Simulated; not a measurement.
## Collinear magnetic orders of VO

Aim: find out whether VO carries moments, and which collinear order costs least.

Method: LDA with U = 2.56 eV on V d; plane-wave spin-polarised DFT, collinear, default PAW files, self-consistent single point.

This is a report of a sequence of runs, with most program output left out.

In doubt: warnings of the run leave room for a lower electronic state (step 2), so energies may not be the lowest and differences between runs may mislead.

## Step 1: Set-up

Symmetry: R-3m, No. 166, trigonal system. Conventional cell: a = 3.197 Å, b = 3.197 Å, c = 7.181 Å, α = 90.00°, β = 90.00°, γ = 120.00°. Nearest to V lie 6 O at 2.20 Å. Nearest to O lie 6 V at 2.20 Å. Farther neighbours and most contacts between anions are not listed.

## Step 2: Run 1 (ferro ++)

A self-consistent run from these starting moments shows which magnetic state they lead to.

All moments start parallel, the simplest order.

input.yaml reads:

```yaml
crystal:
  lattice:
    - [1.5985415474, 0.9229183927, 4.7872648689]
    - [-1.5985415474, 0.9229183927, 4.7872648689]
    - [0.0, -1.8458367853, 4.7872648689]
  atoms:
    - { symbol: V, position: [0.5, 0.5, 0.5], spin: 2.0 }
    - { symbol: V, position: [0.0, 0.0, 0.0], spin: 2.0 }
    - { symbol: O, position: [0.25000333, 0.25000333, 0.25000333] }
    - { symbol: O, position: [0.74999667, 0.74999667, 0.74999667] }
magnetization:
  spin_polarized: true
kpoints:
  mp_grid: { grid: [12, 12, 12] }
hamiltonian:
  xc: lda
  hubbard: { sites: [{ species: V, l: d, u_eff: 2.56 }] }
scf:
  occupations: { method: fermi_dirac, width: 0.02 }
checkpoint:
  write: ground.run
  compress: false
  write_wavefunctions: false
  write_every: 100000
output:
  write_density: true
  write_potential: true
  elf: true
  volumetric_format: npy
```

Run with:

```bash
dft run input.yaml --threads 2 --pin off --max-ram 5120MiB --backend cpu --events-out ev --progress --plain --runs-dir out
```

The job ended after 13 s (2 threads of Arm Neoverse V2, shared host; peak memory 0.65 GiB).

Site moment by atom:

```tsv
atom	site moment (μB)
V1	2.30
V2	2.30
O3	0.06
O4	0.06
```

The run ends ferromagnetic, with moments up to 2.30 μB.

Spin density in the ac plane at fractional y = 0.000, with atoms of V within 0.2 Å of it.

Ten even steps from '_' (0.0 e/Å³) to '@' (2.8 e/Å³), each cell a mean:
```
@@##::__________________..++
--++--____________________..
__..::..____________________
______..____________________
____________________________
____________________________
____________________________
____________________________
____________________________
____________________________
____________________....____
..____________________::--::
==..__________________..++##
@@==..__________________--@@
```
Columns run along a (5.1 Å), rows up along c (5.1 Å). Atoms in or near the plane, at fractional coordinates: V at (0.00, 0.00).

Valence density in the ac plane at fractional y = 0.000, with atoms of V within 0.2 Å of it. It is the smooth field of the valence electrons, not physical close to the nuclei.

Ten steps, logarithmic in the rise over the least value, from '_' (0 e/Å³) to '@' (14 e/Å³), each cell a mean:
```
@@@@**::......________..==%%
##@@%%==..::::....______..==
==**##++::::----::..______..
..::--==::..::====--..______
__....::......--====--..____
__..::::....__::--====::..__
__..::----..____::--==--..__
__..::--==--..____..::--::..
____..--====--........::::..
______..--====--....::::....
..______..------::::==++==::
==..______..::::::..--##%%**
##==..______........::**@@@@
@@##==..____________..==##@@
```
Columns run along a (5.1 Å), rows up along c (5.1 Å). Atoms in or near the plane, at fractional coordinates: V at (0.00, 0.00).

ELF in the ac plane at fractional y = 0.000, with atoms of V within 0.2 Å of it. It is the smooth field of the valence electrons, not physical close to the nuclei.

Values, 14 rows by 14 columns, each cell a mean:
```
0.73 0.73 0.54 0.16 0.17 0.27 0.23 0.12 0.09 0.10 0.12 0.16 0.45 0.72
0.66 0.73 0.68 0.29 0.13 0.36 0.48 0.37 0.19 0.10 0.09 0.10 0.19 0.45
0.28 0.46 0.63 0.48 0.13 0.29 0.60 0.65 0.48 0.24 0.11 0.09 0.10 0.16
0.13 0.12 0.22 0.36 0.20 0.16 0.52 0.74 0.74 0.56 0.26 0.11 0.09 0.12
0.20 0.23 0.17 0.12 0.13 0.10 0.28 0.66 0.78 0.77 0.56 0.24 0.10 0.10
0.18 0.38 0.47 0.37 0.20 0.10 0.12 0.40 0.69 0.78 0.74 0.48 0.19 0.09
0.11 0.33 0.59 0.67 0.57 0.31 0.11 0.14 0.40 0.66 0.74 0.65 0.37 0.12
0.09 0.17 0.46 0.71 0.76 0.66 0.37 0.11 0.12 0.28 0.52 0.60 0.48 0.23
0.12 0.09 0.24 0.56 0.77 0.77 0.66 0.31 0.10 0.10 0.16 0.29 0.36 0.27
0.14 0.09 0.11 0.29 0.60 0.77 0.76 0.57 0.20 0.13 0.20 0.13 0.13 0.17
0.13 0.10 0.09 0.12 0.29 0.56 0.71 0.67 0.37 0.12 0.36 0.48 0.29 0.16
0.34 0.17 0.10 0.09 0.11 0.24 0.46 0.59 0.47 0.17 0.22 0.63 0.68 0.54
0.69 0.44 0.17 0.10 0.09 0.09 0.17 0.33 0.38 0.23 0.12 0.46 0.73 0.73
0.72 0.69 0.34 0.13 0.14 0.12 0.09 0.11 0.18 0.20 0.13 0.28 0.66 0.73
```
Columns run along a (5.1 Å), rows up along c (5.1 Å). Atoms in or near the plane, at fractional coordinates: V at (0.00, 0.00).

## Step 3: Order 2, typed as antiferro +−

Now an order with opposed moments, at the same cutoff and smearing.

To compare like with like, the orbital state of the lowest run so far is carried over.

input.yaml reads:

```yaml
crystal:
  lattice:
    - [1.5985415474, 0.9229183927, 4.7872648689]
    - [-1.5985415474, 0.9229183927, 4.7872648689]
    - [0.0, -1.8458367853, 4.7872648689]
  atoms:
    - { symbol: V, position: [0.5, 0.5, 0.5], spin: 2.0 }
    - { symbol: V, position: [0.0, 0.0, 0.0], spin: -2.0 }
    - { symbol: O, position: [0.25000333, 0.25000333, 0.25000333] }
    - { symbol: O, position: [0.74999667, 0.74999667, 0.74999667] }
magnetization:
  spin_polarized: true
kpoints:
  mp_grid: { grid: [12, 12, 12] }
hamiltonian:
  xc: lda
  hubbard:
    occupation_matrices:
      a0_more:
        matrix:
          - [0.9896, 0.0, 0.0, 0.0, 0.0]
          - [0.0, 0.4721, 0.0, 0.0, 0.4073]
          - [0.0, 0.0, 0.4721, 0.4073, 0.0]
          - [0.0, 0.0, 0.4073, 0.673, 0.0]
          - [0.0, 0.4073, 0.0, 0.0, 0.673]
      a0_less:
        matrix:
          - [0.0413, 0.0, 0.0, 0.0, 0.0]
          - [0.0, 0.0895, 0.0, 0.0, -0.0365]
          - [0.0, 0.0, 0.0895, -0.0365, 0.0]
          - [0.0, 0.0, -0.0365, 0.071, 0.0]
          - [0.0, -0.0365, 0.0, 0.0, 0.071]
      a1_more:
        matrix:
          - [0.9896, 0.0, 0.0, 0.0, 0.0]
          - [0.0, 0.4721, 0.0, 0.0, 0.4073]
          - [0.0, 0.0, 0.4721, 0.4073, 0.0]
          - [0.0, 0.0, 0.4073, 0.673, 0.0]
          - [0.0, 0.4073, 0.0, 0.0, 0.673]
      a1_less:
        matrix:
          - [0.0413, 0.0, 0.0, 0.0, 0.0]
          - [0.0, 0.0895, 0.0, 0.0, -0.0365]
          - [0.0, 0.0, 0.0895, -0.0365, 0.0]
          - [0.0, 0.0, -0.0365, 0.071, 0.0]
          - [0.0, -0.0365, 0.0, 0.0, 0.071]
    sites:
      - { site: 0, l: d, u_eff: 2.56, starting_ns: [{ spin: up, occupation_matrix: a0_more }, { spin: down, occupation_matrix: a0_less }] }
      - { site: 1, l: d, u_eff: 2.56, starting_ns: [{ spin: up, occupation_matrix: a1_less }, { spin: down, occupation_matrix: a1_more }] }
scf:
  occupations: { method: fermi_dirac, width: 0.02 }
  lower_state_search: "off"
checkpoint:
  write: ground.run
  compress: false
  write_wavefunctions: false
  write_every: 100000
```

Wall time 15 s (2 threads); peak memory 0.62 GiB.

Site moment by atom:

```tsv
atom	site moment (μB)
V1	2.20
V2	-2.20
O3	0.00
O4	0.00
```

The run ends antiferromagnetic, with moments up to 2.20 μB, 172 meV an atom below the first run in free energy.

## Step 4: Run 3 (antiferro q=(1/2,1/2,1/2) +−+−)

Wavevectors q are in fractions of the reciprocal vectors of the first cell as typed.

The shells start from the occupation matrices of the lowest run so far, in the hope that the orders share one orbital state.

The cell is doubled to 8 atoms to hold this order.

input.yaml reads:

```yaml
crystal:
  lattice:
    - [3.1970830948, 1.8458367854, 9.5745297378]
    - [0.0, 1.8458367854, 9.5745297378]
    - [1.5985415474, -0.9229183926, 9.5745297378]
  atoms:
    - { symbol: V, position: [0.75, 0.5, 0.5], spin: 2.0 }
    - { symbol: V, position: [0.25, 0.5, 0.5], spin: -2.0 }
    - { symbol: V, position: [0.0, 0.0, 0.0], spin: 2.0 }
    - { symbol: V, position: [0.5, 0.0, 0.0], spin: -2.0 }
    - { symbol: O, position: [0.874998335, 0.25000333, 0.25000333] }
    - { symbol: O, position: [0.374998335, 0.25000333, 0.25000333] }
    - { symbol: O, position: [0.625001665, 0.74999667, 0.74999667] }
    - { symbol: O, position: [0.125001665, 0.74999667, 0.74999667] }
magnetization:
  spin_polarized: true
kpoints:
  mp_grid: { grid: [6, 12, 12] }
hamiltonian:
  xc: lda
  hubbard:
    occupation_matrices:
      a0_more:
        matrix:
          - [0.9649, 0.0, 0.0, 0.0, 0.0]
          - [0.0, 0.4548, 0.0, 0.0, 0.3896]
          - [0.0, 0.0, 0.4548, 0.3896, 0.0]
          - [0.0, 0.0, 0.3896, 0.6739, 0.0]
          - [0.0, 0.3896, 0.0, 0.0, 0.6739]
      a0_less:
        matrix:
          - [0.0663, 0.0, 0.0, 0.0, 0.0]
          - [0.0, 0.0956, 0.0, 0.0, -0.0236]
          - [0.0, 0.0, 0.0956, -0.0236, 0.0]
          - [0.0, 0.0, -0.0236, 0.09, 0.0]
          - [0.0, -0.0236, 0.0, 0.0, 0.09]
      a1_more:
        matrix:
          - [0.9649, 0.0, 0.0, 0.0, 0.0]
          - [0.0, 0.4549, 0.0, 0.0, 0.3896]
          - [0.0, 0.0, 0.4549, 0.3896, 0.0]
          - [0.0, 0.0, 0.3896, 0.6738, 0.0]
          - [0.0, 0.3896, 0.0, 0.0, 0.6738]
      a1_less:
        matrix:
          - [0.0663, 0.0, 0.0, 0.0, 0.0]
          - [0.0, 0.0956, 0.0, 0.0, -0.0236]
          - [0.0, 0.0, 0.0956, -0.0236, 0.0]
          - [0.0, 0.0, -0.0236, 0.09, 0.0]
          - [0.0, -0.0236, 0.0, 0.0, 0.09]
    sites:
      - { site: 0, l: d, u_eff: 2.56, starting_ns: [{ spin: up, occupation_matrix: a0_more }, { spin: down, occupation_matrix: a0_less }] }
      - { site: 1, l: d, u_eff: 2.56, starting_ns: [{ spin: up, occupation_matrix: a0_less }, { spin: down, occupation_matrix: a0_more }] }
      - { site: 2, l: d, u_eff: 2.56, starting_ns: [{ spin: up, occupation_matrix: a1_more }, { spin: down, occupation_matrix: a1_less }] }
      - { site: 3, l: d, u_eff: 2.56, starting_ns: [{ spin: up, occupation_matrix: a1_less }, { spin: down, occupation_matrix: a1_more }] }
scf:
  occupations: { method: fermi_dirac, width: 0.02 }
  lower_state_search: "off"
checkpoint:
  write: ground.run
  compress: false
  write_wavefunctions: false
  write_every: 100000
```

It took 20 s on 2 threads; peak memory 0.81 GiB.

Site moment by atom:

```tsv
atom	site moment (μB)
V1	2.24
V2	-2.24
V3	2.24
V4	-2.24
O5	-0.06
O6	0.06
O7	0.00
O8	0.00
```

The run ends antiferromagnetic, with moments up to 2.24 μB, 94.3 meV an atom below the first run in free energy.

## Step 5: Order 4, typed as antiferro q=(0,1/2,1/2) +−−+

The shells start from the occupation matrices of the lowest run so far, in the hope that the orders share one orbital state.

The cell is doubled to 8 atoms to hold this order.

This run holds the same structure in another cell (a 10.262 → 5.131 Å, b 9.751 → 10.262 Å, α 18.9 → 18.2°, β 18.2 → 32.0°, γ 18.2 → 36.3°).

input.yaml reads:

```yaml
crystal:
  lattice:
    - [1.5985415474, 0.9229183927, 4.7872648689]
    - [-3.1970830948, 1.8458367854, 9.5745297378]
    - [-1.5985415474, -0.9229183926, 9.5745297378]
  atoms:
    - { symbol: V, position: [0.5, 0.0, 0.5], spin: 2.0 }
    - { symbol: V, position: [0.5, 0.5, 0.5], spin: -2.0 }
    - { symbol: V, position: [0.0, 0.0, 0.0], spin: -2.0 }
    - { symbol: V, position: [0.0, 0.5, 0.0], spin: 2.0 }
    - { symbol: O, position: [0.25000333, 0.0, 0.25000333] }
    - { symbol: O, position: [0.25000333, 0.5, 0.25000333] }
    - { symbol: O, position: [0.74999667, 0.0, 0.74999667] }
    - { symbol: O, position: [0.74999667, 0.5, 0.74999667] }
magnetization:
  spin_polarized: true
kpoints:
  mp_grid: { grid: [12, 6, 12] }
hamiltonian:
  xc: lda
  hubbard:
    occupation_matrices:
      a0_more:
        matrix:
          - [0.9649, 0.0, 0.0, 0.0, 0.0]
          - [0.0, 0.4548, 0.0, 0.0, 0.3896]
          - [0.0, 0.0, 0.4548, 0.3896, 0.0]
          - [0.0, 0.0, 0.3896, 0.6739, 0.0]
          - [0.0, 0.3896, 0.0, 0.0, 0.6739]
      a0_less:
        matrix:
          - [0.0663, 0.0, 0.0, 0.0, 0.0]
          - [0.0, 0.0956, 0.0, 0.0, -0.0236]
          - [0.0, 0.0, 0.0956, -0.0236, 0.0]
          - [0.0, 0.0, -0.0236, 0.09, 0.0]
          - [0.0, -0.0236, 0.0, 0.0, 0.09]
      a1_more:
        matrix:
          - [0.9649, 0.0, 0.0, 0.0, 0.0]
          - [0.0, 0.4549, 0.0, 0.0, 0.3896]
          - [0.0, 0.0, 0.4549, 0.3896, 0.0]
          - [0.0, 0.0, 0.3896, 0.6738, 0.0]
          - [0.0, 0.3896, 0.0, 0.0, 0.6738]
      a1_less:
        matrix:
          - [0.0663, 0.0, 0.0, 0.0, 0.0]
          - [0.0, 0.0956, 0.0, 0.0, -0.0236]
          - [0.0, 0.0, 0.0956, -0.0236, 0.0]
          - [0.0, 0.0, -0.0236, 0.09, 0.0]
          - [0.0, -0.0236, 0.0, 0.0, 0.09]
    sites:
      - { site: 0, l: d, u_eff: 2.56, starting_ns: [{ spin: up, occupation_matrix: a0_more }, { spin: down, occupation_matrix: a0_less }] }
      - { site: 1, l: d, u_eff: 2.56, starting_ns: [{ spin: up, occupation_matrix: a0_less }, { spin: down, occupation_matrix: a0_more }] }
      - { site: 2, l: d, u_eff: 2.56, starting_ns: [{ spin: up, occupation_matrix: a1_less }, { spin: down, occupation_matrix: a1_more }] }
      - { site: 3, l: d, u_eff: 2.56, starting_ns: [{ spin: up, occupation_matrix: a1_more }, { spin: down, occupation_matrix: a1_less }] }
scf:
  occupations: { method: fermi_dirac, width: 0.02 }
  lower_state_search: "off"
checkpoint:
  write: ground.run
  compress: false
  write_wavefunctions: false
  write_every: 100000
```

Run time: 43 s. Hardware: 2 threads; peak memory 1.7 GiB; 78 s of CPU time.

The run ends antiferromagnetic, with moments up to 2.24 μB, 112 meV an atom below the first run in free energy.

## Step 6: Order 5, typed as antiferro q=(0,0,1/2) +−+−

The shells start from the occupation matrices of the lowest run so far, in the hope that the orders share one orbital state.

The cell is doubled to 8 atoms to hold this order.

This run holds the same structure in another cell (b 10.262 → 5.131 Å, c 9.751 → 10.262 Å, α 18.2 → 36.3°, β 32.0 → 36.3°).

input.yaml reads:

```yaml
crystal:
  lattice:
    - [1.5985415474, 0.9229183927, 4.7872648689]
    - [-1.5985415474, 0.9229183927, 4.7872648689]
    - [0.0, -3.6916735706, 9.5745297378]
  atoms:
    - { symbol: V, position: [0.5, 0.5, 0.25], spin: 2.0 }
    - { symbol: V, position: [0.5, 0.5, 0.75], spin: -2.0 }
    - { symbol: V, position: [0.0, 0.0, 0.0], spin: 2.0 }
    - { symbol: V, position: [0.0, 0.0, 0.5], spin: -2.0 }
    - { symbol: O, position: [0.25000333, 0.25000333, 0.125001665] }
    - { symbol: O, position: [0.25000333, 0.25000333, 0.625001665] }
    - { symbol: O, position: [0.74999667, 0.74999667, 0.374998335] }
    - { symbol: O, position: [0.74999667, 0.74999667, 0.874998335] }
magnetization:
  spin_polarized: true
kpoints:
  mp_grid: { grid: [12, 12, 6] }
hamiltonian:
  xc: lda
  hubbard:
    occupation_matrices:
      a0_more:
        matrix:
          - [0.9649, 0.0, 0.0, 0.0, 0.0]
          - [0.0, 0.4548, 0.0, 0.0, 0.3896]
          - [0.0, 0.0, 0.4548, 0.3896, 0.0]
          - [0.0, 0.0, 0.3896, 0.6739, 0.0]
          - [0.0, 0.3896, 0.0, 0.0, 0.6739]
      a0_less:
        matrix:
          - [0.0663, 0.0, 0.0, 0.0, 0.0]
          - [0.0, 0.0956, 0.0, 0.0, -0.0236]
          - [0.0, 0.0, 0.0956, -0.0236, 0.0]
          - [0.0, 0.0, -0.0236, 0.09, 0.0]
          - [0.0, -0.0236, 0.0, 0.0, 0.09]
      a1_more:
        matrix:
          - [0.9649, 0.0, 0.0, 0.0, 0.0]
          - [0.0, 0.4549, 0.0, 0.0, 0.3896]
          - [0.0, 0.0, 0.4549, 0.3896, 0.0]
          - [0.0, 0.0, 0.3896, 0.6738, 0.0]
          - [0.0, 0.3896, 0.0, 0.0, 0.6738]
      a1_less:
        matrix:
          - [0.0663, 0.0, 0.0, 0.0, 0.0]
          - [0.0, 0.0956, 0.0, 0.0, -0.0236]
          - [0.0, 0.0, 0.0956, -0.0236, 0.0]
          - [0.0, 0.0, -0.0236, 0.09, 0.0]
          - [0.0, -0.0236, 0.0, 0.0, 0.09]
    sites:
      - { site: 0, l: d, u_eff: 2.56, starting_ns: [{ spin: up, occupation_matrix: a0_more }, { spin: down, occupation_matrix: a0_less }] }
      - { site: 1, l: d, u_eff: 2.56, starting_ns: [{ spin: up, occupation_matrix: a0_less }, { spin: down, occupation_matrix: a0_more }] }
      - { site: 2, l: d, u_eff: 2.56, starting_ns: [{ spin: up, occupation_matrix: a1_more }, { spin: down, occupation_matrix: a1_less }] }
      - { site: 3, l: d, u_eff: 2.56, starting_ns: [{ spin: up, occupation_matrix: a1_less }, { spin: down, occupation_matrix: a1_more }] }
scf:
  occupations: { method: fermi_dirac, width: 0.02 }
  lower_state_search: "off"
checkpoint:
  write: ground.run
  compress: false
  write_wavefunctions: false
  write_every: 100000
```

The job ended after 54 s (2 threads; peak memory 1.5 GiB; 1.7 min of CPU time).

The run ends antiferromagnetic, with moments up to 2.21 μB, 129 meV an atom below the first run in free energy.

(Part 1 of 2 ends here.)

[Logs and program files are shortened in this print: banners, set-up blocks, solver, clock and traceback lines can be left out without a mark of their own.]

[Logs are printed without paths, hosts, clocks, repeated set-up lines and the standing remarks that a program may print on its own settings, such as how far it seeks lower states.]

[Hosts, paths, dates, database ids (printed as entryN), source tags and the programs' standing remarks are cut or masked in the printed files.]

[Where a cell is said to come from a database of computed structures, the database is the Materials Project.]
